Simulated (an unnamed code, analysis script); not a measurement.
# Easy axis and orbital moments of a MnIn2Se2S2 monolayer

Which way do the moments of a MnIn2Se2S2 monolayer point, and how firm is the answer?

Program: the unnamed code. Level of theory: LDA with U = 4 eV on Mn d, PAW set soft_2 (files made for PBE). Results are calculated unless marked as measured.

### Step 1. Starting point

The cell holds 7 atoms: 1 Mn, 2 Se, 2 S and 2 In. Its edges and angles: a = 4.074 Å, b = 4.073 Å, c = 24.771 Å, α = 90.0°, β = 90.0°, γ = 120.0°. It derives from MnIn2Se2S2. One layer cut from the bulk crystal, 15 Å of vacuum. Vacuum lies along c.

The parent crystal comes from the Materials Project, a database of computed structures, and the real compound may take another structure.

### Step 2. The collinear state

First a free collinear run, to see which state the typed moments lead to.

input.yaml

```yaml
crystal:
  lattice:
    - [4.0735, 0.0, 0.0]
    - [-2.03675, 3.527754, 0.0]
    - [0.0, 0.0, 24.771321]
  atoms:
    - { symbol: Mn, position: [0.0, 0.0, 0.336747], spin: 4.5 }
    - { symbol: Se, position: [0.666667, 0.333333, 0.302769] }
    - { symbol: S, position: [0.0, 0.0, 0.436446] }
    - { symbol: In, position: [0.666667, 0.333333, 0.487887] }
    - { symbol: S, position: [0.333333, 0.666667, 0.547304] }
    - { symbol: In, position: [0.333333, 0.666667, 0.648374] }
    - { symbol: Se, position: [0.666667, 0.333333, 0.697231] }
magnetization:
  spin_polarized: true
kpoints:
  mp_grid: { grid: [4, 4, 1] }
hamiltonian:
  xc: lda
  hubbard: { sites: [{ species: Mn, l: d, u_eff: 4.0 }] }
scf:
  occupations: { method: methfessel_paxton, width: 0.02 }
  max_iter: 120
  convergence: { dr2_threshold: 1.0e-08 }
```

Run with:

```console
> dft run input.yaml --threads 2 --pin off --max-ram 5120MiB --backend cpu --events-out ev --progress --plain --runs-dir out
```

Numbers of over 12 decimals in the logs are rounded to 6 here.

What it wrote:

```text
Warning: the atoms were moved onto the symmetric positions of the space group found under crystal.symmetry.tolerance 1.0e-5 (fractional; no operation is sought that the atoms, as they stand in a round, miss by more than twice it, and no atom is moved by as much as it), and the run uses the moved positions. Before a round's move an operation carried an atom to 4.66e-6 Å from where it should land, the largest such dist [...]
Mn: projections on atomic orbitals take those of the free atom [Ne] 3s2 3p6 3d5 4s2, of charge +0.00 (hamiltonian.pseudopotentials.projection_atoms); the dataset's partial waves leave at most 9.0e-7 of an orbital's norm unspanned inside its sphere
Se: projections on atomic orbitals take those of the free atom [Ar] 3d10 4s2 4p4, of charge +0.00 (hamiltonian.pseudopotentials.projection_atoms); the dataset's partial waves leave at most 2.3e-6 of an orbital's norm unspanned inside its sphere
S: projections on atomic orbitals take those of the free atom [Ne] 3s2 3p4, of charge +0.00 (hamiltonian.pseudopotentials.projection_atoms); the dataset's partial waves leave at most 1.6e-7 of an orbital's norm unspanned inside its sphere
In: projections on atomic orbitals take those of the free atom [Kr] 4d10 5s2 5p1, of charge +0.00 (hamiltonian.pseudopotentials.projection_atoms); the dataset's partial waves leave at most 3.8e-6 of an orbital's norm unspanned inside its sphere
Engine: dft, aarch64-unknown-linux-gnu
Pseudopotentials: kind: paw
Pseudopotential: Mn, paw, valence charge 15, recommended cutoff 420 eV (normal), Mn.paw
Pseudopotential: Se, paw, valence charge 16, recommended cutoff 420 eV (normal), Se.paw
Pseudopotential: S, paw, valence charge 6, recommended cutoff 420 eV (normal), S.paw
Pseudopotential: In, paw, valence charge 13, recommended cutoff 420 eV (normal), In.paw
Functional definition: SPW92
  exchange = slater_x
  correlation = pw_c
Crystal: 7 atoms, lattice volume = 355.971 Å³
Basis set: ecut = 420 eV, 6911 PW (Γ)
Bands: 54, of which v1, the nominal top of the filled ones, is band 43 counted from 1 (42 counted from 0)
Symmetry: 6 space group operations
Space group: P3m1 (ITA 156), of the structure as read, at distance tolerance 7.1e-5 Å
Magnetic group: BNS 156.49 (UNI 1279), of the structure as read, at distance tolerance 7.1e-5 Å
k-points: 4 of 16 (time reversal used)
Non-local potential: Mn, projectors of the file, l = 0: 3, l = 1: 2, l = 2: 3, l = 3: 1
Non-local potential: Se, projectors of the file, l = 0: 2, l = 1: 2, l = 2: 3, l = 3: 1
Non-local potential: S, projectors of the file, l = 0: 2, l = 1: 2, l = 2: 2
Non-local potential: In, projectors of the file, l = 0: 2, l = 1: 2, l = 2: 2, l = 3: 2
PAW form: soft (Blöchl's): semilocal exchange-correlation on the pseudo side does not see the compensation charge
PAW frozen core: Mn, regenerated for the run's functional, and the local potential with it (the file was generated under x = pbe(κ = 0.804, μ = 0.219515), c = pbe(β = 0.066725))
PAW frozen core: Se, regenerated for the run's functional, and the local potential with it (the file was generated under x = pbe(κ = 0.804, μ = 0.219515), c = pbe(β = 0.066725))
PAW frozen core: S, regenerated for the run's functional, and the local potential with it (the file was generated under x = pbe(κ = 0.804, μ = 0.219515), c = pbe(β = 0.066725))
PAW frozen core: In, regenerated for the run's functional, and the local potential with it (the file was generated under x = pbe(κ = 0.804, μ = 0.219515), c = pbe(β = 0.066725))
PAW one-centre angular grid: Mn, 590 points (default); XC on 64 Gauss nodes
PAW one-centre angular grid: Se, 590 points (default); XC on 64 Gauss nodes
PAW one-centre angular grid: S, 110 points (default); XC on 64 Gauss nodes
PAW one-centre angular grid: In, 590 points (default); XC on 64 Gauss nodes
Initial density: superposition of atomic densities (neutral atoms: chi_scale 0, normalization atom)
Starting moments: Σ|m| = 4.5 μB on 1 of 7 sites
Initial wavefunctions: pseudopotential atomic-orbital guess
Functional: x = slater, c = lda
SCF iter   1: F=—  HF=-27263.834703 eV  |F-HF|=—  |Δ(HF+E_count)|=         —  Δρ=1.67e-2 (↑1.67e-2 ↓1.34e-2)  dr2=8.06e0  dr2_m=2.16e-1  M=5.000 μB ∫|m|=5.005 μB  β_m=1.00  ethr=3.10e-3  ⟨swp⟩=7.8  Hψ=1794  notcnv=0
preconditioner: auto → Resta (q_TF=auto, 2.149 Å⁻¹)  ε∞=2.5  [insulator: Δε(μ)=0.646 eV  Ē_g=11.997 eV  σ=0.020 eV  W_gap=1.00  n_scr=70 (ndim 8)  ℏωp=14.9 eV  f_vac=0.475  D(μ)=0.00/eV (n_scr^D=0)  ε∞_Penn≈2.5  vacuum switching on, ρ_ref=1.0e-2 e/Å³]
spin=Collinear: Resta preconditioning applied to the charge; magnetization (m = ρ↑ − ρ↓) channel mixes plain (no charge-response kernel on spin).
SCF iter   2: F=—  HF=-27262.478409 eV  |F-HF|=—  |Δ(HF+E_count)|=    1.36e0  Δρ=9.08e-3 (↑9.08e-3 ↓7.55e-3)  dr2=4.10e0  dr2_m=6.16e-2  M=4.435 μB ∫|m|=4.975 μB  β_m=0.30  ethr=3.10e-3  ⟨swp⟩=3.1  Hψ=655  notcnv=0  defer=41
SCF iter   3: F=—  HF=-27262.549148 eV  |F-HF|=—  |Δ(HF+E_count)|=   7.07e-2  Δρ=6.95e-3 (↑6.95e-3 ↓5.98e-3)  dr2=2.88e0  dr2_m=2.91e-3  M=4.875 μB ∫|m|=4.938 μB  β_m=1.00  ethr=3.10e-3  ⟨swp⟩=2.0  Hψ=560  notcnv=0  defer=38
SCF iter   4: F=—  HF=-27262.187085 eV  |F-HF|=—  |Δ(HF+E_count)|=   3.62e-1  Δρ=3.20e-3 (↑2.70e-3 ↓3.20e-3)  dr2=3.13e-1  dr2_m=1.34e-3  M=4.875 μB ∫|m|=4.940 μB  β_m=0.30  ethr=3.10e-3  ⟨swp⟩=2.1  Hψ=556  notcnv=0  defer=41
SCF iter   5: F=—  HF=-27262.206822 eV  |F-HF|=—  |Δ(HF+E_count)|=   1.97e-2  Δρ=6.17e-3 (↑6.17e-3 ↓1.77e-3)  dr2=2.02e0  dr2_m=3.85e-2  M=4.388 μB ∫|m|=4.971 μB  β_m=0.30  ethr=3.69e-4  ⟨swp⟩=2.4  Hψ=529  notcnv=0  defer=47
SCF iter   6: F=—  HF=-27262.160635 eV  |F-HF|=—  |Δ(HF+E_count)|=   4.62e-2  Δρ=1.17e-3 (↑1.17e-3 ↓8.01e-4)  dr2=1.27e-1  dr2_m=1.26e-3  M=4.874 μB ∫|m|=4.965 μB  β_m=1.00  ethr=3.69e-4  ⟨swp⟩=2.4  Hψ=473  notcnv=0  defer=44
SCF iter   7: F=—  HF=-27262.157468 eV  |F-HF|=—  |Δ(HF+E_count)|=         —  Δρ=5.25e-4 (↑4.48e-4 ↓5.25e-4)  dr2=4.86e-2  dr2_m=7.13e-5  M=4.834 μB ∫|m|=4.949 μB  β_m=1.00  ethr=1.50e-4  ⟨swp⟩=1.5  Hψ=539  notcnv=0  defer=45
Mixer restart at iter 7: flushing history
SCF iter   8: F=—  HF=-27262.218863 eV  |F-HF|=—  |Δ(HF+E_count)|=   6.14e-2  Δρ=5.37e-3 (↑5.37e-3 ↓1.33e-3)  dr2=2.21e0  dr2_m=2.48e-2  M=4.408 μB ∫|m|=5.013 μB  β_m=0.30  ethr=5.72e-5  ⟨swp⟩=3.1  Hψ=511  notcnv=0  defer=45
SCF iter   9: F=—  HF=-27262.160862 eV  |F-HF|=—  |Δ(HF+E_count)|=   5.80e-2  Δρ=1.24e-3 (↑1.24e-3 ↓9.82e-4)  dr2=1.67e-1  dr2_m=1.41e-3  M=4.511 μB ∫|m|=4.973 μB  β_m=1.00  ethr=5.72e-5  ⟨swp⟩=2.6  Hψ=555  notcnv=0  defer=41
[...]
spin-set hold released at iteration 15 (site moments contracting): the magnetisation degrees of freedom join the quasi-Newton model from the next iteration; the mixer history was flushed
[...]
iteration 20: the input's own smearing fills from here on; a Gaussian of 0.02 eV has filled iterations ahead of it
[...]
SCF iter  29: F=—  HF=-27262.158032 eV  |F-HF|=—  |Δ(HF+E_count)|=   2.51e-8  S|Δr|=    0.00e0  Δρ=5.23e-7 (↑5.23e-7 ↓3.42e-7)  dr2=1.88e-8  dr2_m=3.20e-10  M=4.721 μB ∫|m|=4.937 μB  β_m=0.66  ethr=3.37e-9  ⟨swp⟩=1.2  Hψ=414  notcnv=0  defer=38
iter 30 did not close the SCF: its close was put off for the exchange–correlation potential of the local minority spin (scf_convergence_deferred on its scf_iter line)
SCF iter  30: F=-27262.158032 eV  HF=-27262.158032 eV  |F-HF|=1.61e-9  |Δ(HF+E_count)|=   4.56e-9  S|Δr|=    0.00e0  Δρ=1.96e-7 (↑1.96e-7 ↓1.04e-7)  dr2=1.63e-9  dr2_m=2.87e-11  M=4.721 μB ∫|m|=4.937 μB  β_m=0.56  ethr=1.18e-11  ⟨swp⟩=2.4  Hψ=830  notcnv=0
iter 31 met the thresholds in force, and the SCF goes on: an eigenvalue changes by 1.83 meV, over its tolerance of 1.00 meV (output.eigenvalues, Limitations)
SCF iter  31: F=-27262.158032 eV  HF=-27262.158032 eV  |F-HF|=3.57e-10  |Δ(HF+E_count)|=   6.42e-9  S|Δr|=    0.00e0  Δρ=7.79e-8 (↑7.79e-8 ↓4.04e-8)  dr2=3.43e-10  dr2_m=6.37e-12  M=4.721 μB ∫|m|=4.937 μB  β_m=0.62  ethr=1.91e-12  ⟨swp⟩=1.0  Hψ=918  notcnv=0
iter 32 met the thresholds in force, and the SCF goes on: an eigenvalue changes by 2.75 meV, over its tolerance of 1.00 meV (output.eigenvalues, Limitations)
SCF iter  32: F=-27262.158032 eV  HF=-27262.158032 eV  |F-HF|=7.35e-10  |Δ(HF+E_count)|=  3.27e-11  S|Δr|=    0.00e0  Δρ=1.02e-7 (↑1.02e-7 ↓4.83e-8)  dr2=7.31e-10  dr2_m=1.08e-11  M=4.721 μB ∫|m|=4.937 μB  β_m=1.00  ethr=1.00e-12  ⟨swp⟩=1.0  Hψ=855  notcnv=0
Mixer restart at iter 32: flushing history
SCF iter  33: F=-27262.158020 eV  HF=-27262.158032 eV  |F-HF|=1.23e-5  |Δ(HF+E_count)|=   9.29e-8  S|Δr|=    0.00e0  Δρ=1.36e-5 (↑1.36e-5 ↓6.27e-6)  dr2=1.27e-5  dr2_m=1.95e-7  M=4.719 μB ∫|m|=4.937 μB  β_m=1.00  ethr=1.00e-12  ⟨swp⟩=2.4  Hψ=615  notcnv=0  defer=38  κ⁻¹=1.0e0(r=1)
SCF iter  34: F=-27262.158032 eV  HF=-27262.158032 eV  |F-HF|=5.09e-11  |Δ(HF+E_count)|=   9.29e-8  S|Δr|=    0.00e0  Δρ=7.96e-9 (↑7.11e-9 ↓7.96e-9)  dr2=9.08e-12  dr2_m=9.80e-15  M=4.721 μB ∫|m|=4.937 μB  ethr=1.00e-12  ⟨swp⟩=1.0  Hψ=1078  notcnv=0
SCF 1 converged in 34 iterations: F = -27262.158032 eV  dr2 = 9.08e-12
  greatest PAW one-centre occupation: 1.004 electrons in one spin orbital (limit 2), on the Mn atom at site 0 (counted from 0), in its partial waves of l = 1
this state was not tested for a lower state beside it, because cold or Methfessel-Paxton smearing, or corrected tetrahedra, fill the levels in a way that the test cannot read (fill_not_monotonic; see scf.lower_state_search)
SCF converged after 34 iterations
an eigenvalue changed by more than its tolerance at an iteration that met the thresholds in force, so the SCF went on 2 times, its first undamped step at iteration 32: the last check found none over its tolerance
Magnetization: 4.7210 μB (44.8605 up, 40.1395 down)
Absolute magnetization: 4.9332 μB (∫|ρ↑−ρ↓|, with the PAW one-centre terms)
Spin contamination: 0.1899 ħ² per cell (⟨S²⟩ above its minimum at these occupations)
Per-site moments (μB) at R_I (Å): [(4.261883, 1.018741), (-0.058585, 1.030388), (-0.00559787, 1.018741), (0.0020838, 1.103380), (0.010362, 1.032750), (0.0062164, 1.032750), (0.00645834, 1.091048)]
Free energy (F): -27262.158032 eV
Harris-Foulkes:  -27262.158032 eV  (|F-HF|=5.09e-11)
Internal energy: -27262.156863 eV  (E = F + TS)
E sigma→0 (E₀):  -27262.157740 eV
Entropy (-TS):   -0.001170 eV (-0.167 meV/atom)
Fermi energy:    1.066001 eV
Step filling:    the computed levels leave a gap of 0.0096 eV = 0.5 smearing widths at the electron count; against every level under it full and every level over it empty, smearing changes F+E_penalty+E_count by -0.427 meV and its σ→0 estimate by -0.135 meV
--- Per-component energies (eV) ---
  E_band       = -1828.472832
  E_kinetic    = 1231.932149
  E_local      = -53623.712821  (includes V_loc(G=0)·N_el)
  E_nonlocal   = -122.102695
  E_hartree    = 25952.156570
  E_xc         = -931.680722
  E_vxc        = -709.867170  (∫ρ·V_xc dr)
  E_hubbard    = 0.759090  (on-site DFT+U / exact-exchange correction)
  E_vhub       = -9.029986  (the Hubbard potential's part of the band-sum identity)
  E_paw        = -14072.333132  (= ΣΔE_a)
  E_vpaw       = -500.004092  (= ΣTr[D̂ρ^β])
  E_aug_tail   = -0.001178  (compensation charges beyond the density's cutoff)
  E_ewald      = 14297.131731
  E_core_change = 5.694145  (= ΣΔE_core)
  E_smearing   = -0.001170  (= −TS)
  E_closure    = 0.000000  (closes the sum)
  Σ components = -27262.158032   (vs F -27262.158032, Δ=0.00e0)
Occupation matrices written to <dir>
```

Run time: 15 s. Hardware: 2 threads of Arm Neoverse V2, shared host; peak memory 0.71 GiB; 29 s of CPU time.

In the SCF lines HF is the Harris–Foulkes energy and dr2 the Hartree energy of the density residual, in eV; the loop may stop once dr2 is under the threshold and the program's other checks hold. Hψ counts applications of the Hamiltonian.

Spin moment in the atom's sphere by atom:

```csv
atom,spin moment in the atom's sphere (μB)
Mn1,4.26
Se2,-0.06
S3,-0.01
In4,0.00
S5,0.01
In6,0.01
Se7,0.01
```

Tables count atoms from 1; parts of the log count from 0.

The run ends ferromagnetic, with a net moment of 4.72 μB a cell. With one Mn atom carrying the moment, parallel order of its images is forced by the cell, not found.

### Step 3. Denser mesh

Levels at the Fermi energy are partly filled, so moments and energy differences can hang on the k-mesh, and the state is solved again on a denser one.

input.yaml, the sections that differ from step 2:

```yaml
crystal:
  lattice:
    - [4.0735, 0.0, 0.0]
    - [-2.03675, 3.527754, 0.0]
    - [0.0, 0.0, 24.771321]
  atoms:
    - { symbol: Mn, position: [0.0, 0.0, 0.336747], spin: 4.26 }
    - { symbol: Se, position: [0.666667, 0.333333, 0.302769] }
    - { symbol: S, position: [0.0, 0.0, 0.436446] }
    - { symbol: In, position: [0.666667, 0.333333, 0.487887] }
    - { symbol: S, position: [0.333333, 0.666667, 0.547304] }
    - { symbol: In, position: [0.333333, 0.666667, 0.648374] }
    - { symbol: Se, position: [0.666667, 0.333333, 0.697231] }
kpoints:
  mp_grid: { grid: [15, 15, 1] }
basis:
  ecutwfc: 420.0
checkpoint:
  read: start
  write: ck
  compress: false
  write_wavefunctions: false
  write_every: 100000
# magnetization, hamiltonian, scf: as in step 2
```

What it wrote:

```text
[...]
Per-site moments (μB) at R_I (Å): [(4.262017, 1.018741), (-0.060134, 1.030388), (-0.00456845, 1.018741), (0.00434426, 1.103380), (0.00973888, 1.032750), (0.00208556, 1.032750), (0.00191546, 1.091048)]
Free energy (F): -27262.179116 eV
[...]
Internal energy: -27262.179064 eV  (E = F + TS)
E sigma→0 (E₀):  -27262.179103 eV
Entropy (-TS):   -0.000052 eV (-0.007 meV/atom)
Fermi energy:    1.128986 eV
[...]
Occupation matrices written to <dir>
[key lines of the parts left out:]
SCF converged after 10 iterations
Magnetization: 4.7149 μB (44.8574 up, 40.1426 down)
```

Wall time 41 s (2 threads); peak memory 1.2 GiB; 81 s of CPU time.

Spin moment in the atom's sphere by atom:

```csv
atom,spin moment in the atom's sphere (μB)
Mn1,4.26
Se2,-0.06
S3,0.00
In4,0.00
S5,0.01
In6,0.00
Se7,0.00
```

The run ends ferromagnetic, with a net moment of 4.71 μB a cell, against 4.72 μB on the first mesh.

The folder named start holds the saved collinear state.

### Step 4. Moments along the normal, mesh 3×3×1

Spin–orbit coupling ties the moments to the lattice. One self-consistent run is made for each direction, alike in all else, and the energies are subtracted.

input.yaml, the sections that differ from step 3:

```yaml
crystal:
  lattice:
    - [4.0735, 0.0, 0.0]
    - [-2.03675, 3.527754, 0.0]
    - [0.0, 0.0, 24.771321]
  atoms:
    - { symbol: Mn, position: [0.0, 0.0, 0.336747], spin: 4.26, spin_axis: [0.0, 0.0, 1.0] }
    - { symbol: Se, position: [0.666667, 0.333333, 0.302769] }
    - { symbol: S, position: [0.0, 0.0, 0.436446] }
    - { symbol: In, position: [0.666667, 0.333333, 0.487887] }
    - { symbol: S, position: [0.333333, 0.666667, 0.547304] }
    - { symbol: In, position: [0.333333, 0.666667, 0.648374] }
    - { symbol: Se, position: [0.666667, 0.333333, 0.697231] }
kpoints:
  mp_grid: { grid: [3, 3, 1] }
magnetization:
  noncollinear: true
  spin_orbit: true
output:
  hubbard: { sites: [{ species: Mn, l: d }] }
  write_density: true
  write_potential: true
  elf: true
  volumetric_format: npy
# hamiltonian, scf, basis, checkpoint: as in step 3
```

What it wrote:

```text
[...]
Warning: checkpoint.read: spin treatment differs: saved collinear, current noncollinear; the saved charge density seeds this run and the saved magnetisation is carried along the axis that this deck's starting moments share; the saved density holds an absolute magnetisation of 4.9e0 μB; saved orbitals are not carried; the saved PAW projector densities are carried along that axis; the saved DFT+U occupations are carried along that axis
[...]
Crystal: 7 atoms, lattice volume = 355.971 Å³
Basis set: ecut = 420 eV, 6911 PW (Γ)
Bands: 102, of which v1, the nominal top of the filled ones, is band 85 counted from 1 (84 counted from 0)
Symmetry: 3 space group operations + 3 with time reversal
[...]
k-points: 4 of 9 (time reversal used)
Projection manifold: j_resolved (fully-relativistic pseudo-atomic orbitals)
[...]
SCF iter   1: F=—  HF=-27266.156687 eV  |F-HF|=—  |Δ(HF+E_count)|=         —  Δρ=1.88e-3  dr2=8.95e-2  dr2_m=5.13e-4  ethr=1.03e-4  |M|=4.78e0 ∫|m|=4.97e0 μB  |m|>n=1.5e-1 m-floor=0.0e0 τ_xc=0.0e0  β_m=0.30  ⟨swp⟩=4.8  Hψ=2646  notcnv=0
[...]
spin=Noncollinear: Resta preconditioning applied to the charge; magnetization (m_x, m_y, m_z) channels mix plain (no charge-response kernel on spin).
SCF iter   2: F=—  HF=-27266.146001 eV  |F-HF|=—  |Δ(HF+E_count)|=   1.07e-2  S|Δr|=    0.00e0  Δρ=1.30e-3  dr2=8.64e-3  dr2_m=2.10e-4  ethr=1.03e-4  |M|=4.78e0 ∫|m|=4.96e0 μB  |m|>n=1.4e-1 m-floor=0.0e0 τ_xc=5.4e-20  β_m=0.31  ⟨swp⟩=5.2  Hψ=539  notcnv=0
[...]
SCF iter  16: F=-27266.145451 eV  HF=-27266.145451 eV  |F-HF|=2.50e-9  |Δ(HF+E_count)|=  5.86e-10  S|Δr|=    0.00e0  Δρ=2.19e-7  dr2=2.72e-9  dr2_m=6.77e-11  ethr=2.00e-12  |M|=4.78e0 ∫|m|=4.96e0 μB  |m|>n=9.8e-2 m-floor=0.0e0 τ_xc=2.7e-19  ⟨swp⟩=1.0  Hψ=990  notcnv=0
SCF 1 converged in 16 iterations: F = -27266.145451 eV  dr2 = 2.72e-9
[...]
WARN: The output density's exchange-correlation potential varies sharply where the density is thin. Do not read a vacuum level from v_tot or v_xc, or from such a field of the output density. On a cell that repeats whose density bears no net charge and no dipole along the vacuum's axis use v_es (v_loc + v_h of the components); under efield.dipole_correction with no amplitude use v_es + v_field, which holds any externa [...]
SCF converged after 16 iterations
Stability not checked: this state was not tested for a lower state beside it, because cold or Methfessel-Paxton smearing, or corrected tetrahedra, fill the levels in a way that the test cannot read (fill_not_monotonic; see scf.lower_state_search)
Magnetization: |M| = 4.7766 μB,  M = (-0.0000, -0.0000, +4.7766) μB
Absolute magnetization: 4.9582 μB (∫|m|, with the PAW one-centre terms)
  site 0: m = (+0.0000, +0.0000, +4.2494) μB, |m| = 4.2494 μB  (R = 1.02 Å)
  site 1: m = (-0.0000, -0.0000, -0.0560) μB, |m| = 0.0560 μB  (R = 1.03 Å)
  site 2: m = (+0.0000, -0.0000, +0.0012) μB, |m| = 0.0012 μB  (R = 1.02 Å)
  site 3: m = (-0.0000, +0.0000, +0.0109) μB, |m| = 0.0109 μB  (R = 1.10 Å)
  site 4: m = (-0.0000, +0.0000, +0.0158) μB, |m| = 0.0158 μB  (R = 1.03 Å)
  site 5: m = (+0.0000, -0.0000, +0.0094) μB, |m| = 0.0094 μB  (R = 1.03 Å)
  site 6: m = (+0.0000, +0.0000, +0.0100) μB, |m| = 0.0100 μB  (R = 1.09 Å)
Free energy (F): -27266.145451 eV
[...]
Internal energy: -27266.145451 eV  (E = F + TS)
E sigma→0 (E₀):  -27266.145451 eV
Fermi energy:    0.948764 eV
[...]
--- Hubbard shell moments (per corrected site; Tr N, ν in electrons; μ in μ_B) ---
  shell 0: Tr N=5.2799  μ_S=(-0.0000, +0.0000, +4.5814)  μ_L=(+0.0000, -0.0000, +0.0119)  μ=(+0.0000, -0.0000, +4.5933)  ν=0.0343 along (-0.000, -0.000, +1.000)
--- Band table (eV) ---
  k-point 0: bands = [... 81 lower, -0.3066, -0.1957, 0.4265, 0.7466, 1.1509, 1.4097, 1.5369, 1.7589, ... 13 higher]
  k-point 1: bands = [... 81 lower, -0.5075, -0.2314, 0.4699, 0.6272, 1.2155, 1.2989, 1.6916, 1.7808, ... 13 higher]
  k-point 2: bands = [... 81 lower, -1.0737, -0.9424, 0.0127, 0.4457, 1.9930, 2.1126, 2.1194, 2.1408, ... 13 higher]
  k-point 3: bands = [... 81 lower, -0.9883, -0.9640, 0.0066, 0.4489, 2.0150, 2.0200, 2.1352, 2.1958, ... 13 higher]
Occupation matrices written to <dir>
--- Occupation matrices: 1 shell (run DFT+U table (all-electron-ortho-atomic); ε = 1.29e-2) ---
  Mn0 d_3D: site group C3v (3m)
  Mn0 d_3D spinor Tr n = 5.2799  λ = 0.036 0.037 0.089 0.090 0.097 0.976 0.978 0.987 0.995 0.995  [2× xz 0.37 (E 0.99) E1/2(0.50) | 3× z2 0.33 (T2 1.00) E1/2(0.67) | 5× xz 0.20 (T2 0.60) E1/2(0.60)]
  Tr n, λ and their labels are of the run-group-symmetrised matrices; stabiliser: 6 of 12 elements of G0×{1,Θ} (closed), max defect 1.8e-15 at τ = 2.7e-3
```

Run time: 55 s. Hardware: 2 threads; peak memory 2 GiB.

It ends ferromagnetic, with 4.25 μB on the largest site. The orbital moment of Mn no. 1 has a size of 0.012 μB.

Orbital moment of the d or f shell by atom:

```csv
atom,x (μB),y (μB),z (μB),size
Mn1,0.0000,0.0000,0.0119,0.0119
```

(Continued in part 2 of 2.)

[Logs and program files are shortened in this print: banners, set-up blocks, solver, clock and traceback lines can be left out without a mark of their own.]

[Logs are printed without paths, hosts, clocks, repeated set-up lines and the standing remarks that a program may print on its own settings, such as how far it seeks lower states.]

[Hosts, paths, dates, database ids (printed as entryN), source tags and the programs' standing remarks are cut or masked in the printed files.]
